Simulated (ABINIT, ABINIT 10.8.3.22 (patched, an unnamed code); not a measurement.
**MgS (Niningerite): bands and cutoff in G0W0 with ABINIT**

What does each rung of G0W0 on MgS (Niningerite) cost, and what does it buy?

Program: ABINIT 10.8.3.22 (patched build). Level of theory: LDA and many-body steps on it, plane waves. Results are calculated unless marked as measured.

Report form: the programs' logs are mostly left out.

## 1. The structure

Symmetry: Fm-3m, No. 225, cubic system. The conventional cell has a = 5.203 Å, b = 5.203 Å, c = 5.203 Å, α = 90.00°, β = 90.00°, γ = 90.00°. Nearest to Mg lie 6 S at 2.60 Å. Nearest to S lie 6 Mg at 2.60 Å. Farther neighbours and most contacts between anions are not listed.

The cell and positions come from the Crystallography Open Database and are kept as given unless a step says otherwise.

## 2. Empty states on the mesh, 4×4×4 mesh, 123 bands

This step: ABINIT 10.8.3.22 (patched build); DFT, LDA, plane waves, norm-conserving pseudopotentials.

The sums over transitions need many empty states on a uniform mesh; this step solves for them.

Input file run.abi:

```
acell 3*1.0 Angstrom
rprim 
  0.000000000000 2.601650000000 2.601650000000
  2.601650000000 0.000000000000 2.601650000000
  2.601650000000 2.601650000000 0.000000000000
ntypat 2
znucl 12 16
natom 2
typat 1 2
xred 
  0.000000000000 0.000000000000 0.000000000000
  0.500000000000 0.500000000000 0.500000000000
pp_dirpath "pseudos"
pseudos "Mg.upf, S.upf"
ecut 38
ngkpt 4 4 4
nshiftk 1
shiftk 0 0 0
kptopt 1
chksymbreak 0
iscf -2
irdden 1
istwfk *1
nband 123
nbdbuf 10
tolwfr 1e-09
nstep 60
prtvol 0
indata_prefix "in"
outdata_prefix "out"
tmpdata_prefix "tmp"
```

Started as:

```sh
> abinit run.abi > log
```

Run time: 46 s. Hardware: 1 MPI rank of Arm Neoverse V2, shared host; peak memory 0.1 GiB.

Numbers from this step:

```yaml
gap: 2.559 eV
k_of_the_valence_top: 0, 0, 0
k_of_the_conduction_bottom: 0.5, 0.5, 0
least_direct_gap: 3.476 eV
k_points_computed: 8
lowest_point_of_the_top_converged_band_above_the_valence_top: 105.9271 eV
```

On this mesh the gap is 2.559 eV.

The density comes from a self-consistent run that is not shown.

## 3. Screening, 4×4×4 mesh, 21 bands, screening to 76.2 eV

The RPA dielectric matrix is built and inverted for each q.

This step: RPA screening on LDA, plane waves, norm-conserving pseudopotentials.

Edit run.abi of step 2 so:

```diff
@@ -20,10 +20,11 @@
 chksymbreak 0
-iscf -2
-irdden 1
 istwfk *1
-nband 123
-nbdbuf 10
-tolwfr 1e-09
-nstep 60
-prtvol 0
+occopt 1
+irdwfk 1
+optdriver 3
+nband 21
+ecuteps 2.8
+inclvkb 2
+awtr 1
+symchi 1
 indata_prefix "in"
```

Started as:

```sh
> abinit run.abi > log
```

It took 4.4 s on 1 MPI rank; peak memory 0.14 GiB.

This step gave:

```
ε∞ with local fields, on this mesh, along the program's q direction : 6.479
the same without local fields                                       : 7.498
plasma frequency                                                    : 25.03 eV
plane waves in the screening matrix                                 : 59
```

Local fields lower ε∞ by 14 %. On a Γ-centred mesh this coarse the value itself is usually too large, while a short band sum pulls it down.

## 4. 21 bands, 76.2 eV

The self-energy is evaluated for the states that the input lists, and the levels follow from it, in one-shot runs by the linearised quasiparticle equation.

This step: G0W0 on LDA, plane waves, norm-conserving pseudopotentials.

Edit run.abi of step 3 so:

```diff
@@ -23,8 +23,17 @@
 irdwfk 1
-optdriver 3
+optdriver 4
 nband 21
+gwcalctyp 0
+ecutsigx 38
+symsigma 1
+nkptgw 2
+kptgw 
+  0.0000000000 0.0000000000 0.0000000000
+  0.5000000000 0.5000000000 0.0000000000
+bdgw 
+  6 12
+  7 10
 ecuteps 2.8
-inclvkb 2
-awtr 1
-symchi 1
+irdscr 1
+ppmodel 1
 indata_prefix "in"
```

Started as:

```sh
> abinit run.abi > log
```

Run time: 2.6 s. Hardware: 1 MPI rank; peak memory 0.17 GiB.

This step gave:

```yaml
g0w0_gap_on_the_points_computed: 4.304 eV
starting_gap_on_the_mesh: 2.559 eV
k_of_the_valence_top: 0, 0, 0
k_of_the_conduction_bottom: 0.5, 0.5, 0
z_at_the_valence_top: 0.789
z_at_the_conduction_bottom: 0.822
least_direct_g0w0_gap_on_the_computed_points: 5.122 eV
```

The gap on the mesh goes from 2.56 eV to 4.30 eV, a correction of +1.75 eV.

## 5. Screening, 4×4×4 mesh, 50 bands, screening to 141.5 eV

This step: RPA screening on LDA, plane waves, norm-conserving pseudopotentials.

Edit run.abi of step 4 so:

```diff
@@ -23,17 +23,8 @@
 irdwfk 1
-optdriver 4
-nband 21
-gwcalctyp 0
-ecutsigx 38
-symsigma 1
-nkptgw 2
-kptgw 
-  0.0000000000 0.0000000000 0.0000000000
-  0.5000000000 0.5000000000 0.0000000000
-bdgw 
-  6 12
-  7 10
-ecuteps 2.8
-irdscr 1
-ppmodel 1
+optdriver 3
+nband 50
+ecuteps 5.2
+inclvkb 2
+awtr 1
+symchi 1
 indata_prefix "in"
```

Started as:

```sh
> abinit run.abi > log
```

Run time: 15 s. Hardware: 1 MPI rank; peak memory 0.21 GiB.

This step gave:

```
ε∞ with local fields, on this mesh, along the program's q direction : 6.525
the same without local fields                                       : 7.516
plasma frequency                                                    : 25.03 eV
plane waves in the screening matrix                                 : 137
```

## 6. 50 bands, 141.5 eV

This step: G0W0 on LDA, plane waves, norm-conserving pseudopotentials.

Edit run.abi of step 5 so:

```diff
@@ -23,8 +23,17 @@
 irdwfk 1
-optdriver 3
+optdriver 4
 nband 50
+gwcalctyp 0
+ecutsigx 38
+symsigma 1
+nkptgw 2
+kptgw 
+  0.0000000000 0.0000000000 0.0000000000
+  0.5000000000 0.5000000000 0.0000000000
+bdgw 
+  6 12
+  7 10
 ecuteps 5.2
-inclvkb 2
-awtr 1
-symchi 1
+irdscr 1
+ppmodel 1
 indata_prefix "in"
```

Started as:

```sh
> abinit run.abi > log
```

It took 6.5 s on 1 MPI rank; peak memory 0.22 GiB.

Numbers from this step:

```yaml
g0w0_gap_on_the_points_computed: 4.302 eV
starting_gap_on_the_mesh: 2.559 eV
k_of_the_valence_top: 0, 0, 0
k_of_the_conduction_bottom: 0.5, 0.5, 0
z_at_the_valence_top: 0.783
z_at_the_conduction_bottom: 0.817
least_direct_g0w0_gap_on_the_computed_points: 5.109 eV
```

Against G0W0 in ABINIT (4×4×4 mesh, 21 bands, screening to 76.2 eV, Godby-Needs plasmon pole), the gap moves by −0.002 eV.

## 7. Screening, 4×4×4 mesh, 113 bands, screening to 217.7 eV

This step: RPA screening on LDA, plane waves, norm-conserving pseudopotentials.

Edit run.abi of step 6 so:

```diff
@@ -23,17 +23,8 @@
 irdwfk 1
-optdriver 4
-nband 50
-gwcalctyp 0
-ecutsigx 38
-symsigma 1
-nkptgw 2
-kptgw 
-  0.0000000000 0.0000000000 0.0000000000
-  0.5000000000 0.5000000000 0.0000000000
-bdgw 
-  6 12
-  7 10
-ecuteps 5.2
-irdscr 1
-ppmodel 1
+optdriver 3
+nband 113
+ecuteps 8
+inclvkb 2
+awtr 1
+symchi 1
 indata_prefix "in"
```

Started as:

```sh
> abinit run.abi > log
```

The job ended after 50 s (1 MPI rank; peak memory 0.38 GiB).

Numbers from this step:

```
ε∞ with local fields, on this mesh, along the program's q direction : 6.543
the same without local fields                                       : 7.524
plasma frequency                                                    : 25.03 eV
plane waves in the screening matrix                                 : 259
```

## 8. 113 bands, 217.7 eV

This step: G0W0 on LDA, plane waves, norm-conserving pseudopotentials.

Edit run.abi of step 7 so:

```diff
@@ -23,8 +23,17 @@
 irdwfk 1
-optdriver 3
+optdriver 4
 nband 113
+gwcalctyp 0
+ecutsigx 38
+symsigma 1
+nkptgw 2
+kptgw 
+  0.0000000000 0.0000000000 0.0000000000
+  0.5000000000 0.5000000000 0.0000000000
+bdgw 
+  6 12
+  7 10
 ecuteps 8
-inclvkb 2
-awtr 1
-symchi 1
+irdscr 1
+ppmodel 1
 indata_prefix "in"
```

Started as:

```sh
> abinit run.abi > log
```

The job ended after 33 s (1 MPI rank; peak memory 0.41 GiB).

This step gave:

* G0W0 gap on the points computed: 4.385 eV
* starting gap on the mesh: 2.559 eV
* k of the valence top: 0, 0, 0
* k of the conduction bottom: 0.5, 0.5, 0
* least direct G0W0 gap on the computed points: 5.149 eV

Against G0W0 in ABINIT (4×4×4 mesh, 50 bands, screening to 141.5 eV, Godby-Needs plasmon pole), the gap moves by +0.083 eV.

## 9. The runs together

Times are wall times on 1 MPI rank of Arm Neoverse V2, shared host, good to a factor of about two. A run's time includes the screening step that it read.

```
                run   mesh  bands  screening cutoff (eV)  DFT gap (eV)  gap on the mesh (eV)  direct (eV)  ε∞ used  time
  21 bands, 76.2 eV  4×4×4     21                   76.2         2.559                 4.304        5.122     6.48   7 s
 50 bands, 141.5 eV  4×4×4     50                  141.5         2.559                 4.302        5.109     6.53  22 s
113 bands, 217.7 eV  4×4×4    113                  217.7         2.559                 4.385        5.149     6.54  83 s
```

## 10. Results

```yaml
21_bands_76p2_ev: 4.304 eV
50_bands_141p5_ev: 4.302 eV
113_bands_217p7_ev: 4.385 eV
known_limits: not at the basis limit; coarse k mesh
```

In words: From the first rung to the last the gap moves by +0.08 eV for 12 times the time. The gap turns back along the series, so no limit is drawn from it. In the G0W0 runs levels were corrected at 2 k points alone, so a gap called «on the mesh» is the least over those, and an edge elsewhere would be missed. The 4×4×4 mesh is coarse for this cell, which bears on the long-range parts of exchange and screening.

[Paths, hosts, dates, memory and timing lines, banners, echoed tables and standing remarks are left out of the program output.]

[Logs are printed without paths, hosts, clocks, repeated set-up lines and the standing remarks that a program may print on its own settings, such as how far it seeks lower states.]

[Runs of the session that timed out or met a known fault of the program may be left out.]

[Hosts, paths, dates, database ids (printed as entryN), source tags and the programs' standing remarks are cut or masked in the printed files.]

[G0W0 gaps are taken among the corrected bands and points alone; a level outside them can change the order at an edge.]

[Where the unnamed code stands beside ABINIT at settings called matched, ABINIT's density can come from a denser mesh and the files from another edition; pairs whose starting gaps differed by over 0.03 eV were left out, so agreement reads better than it is.]
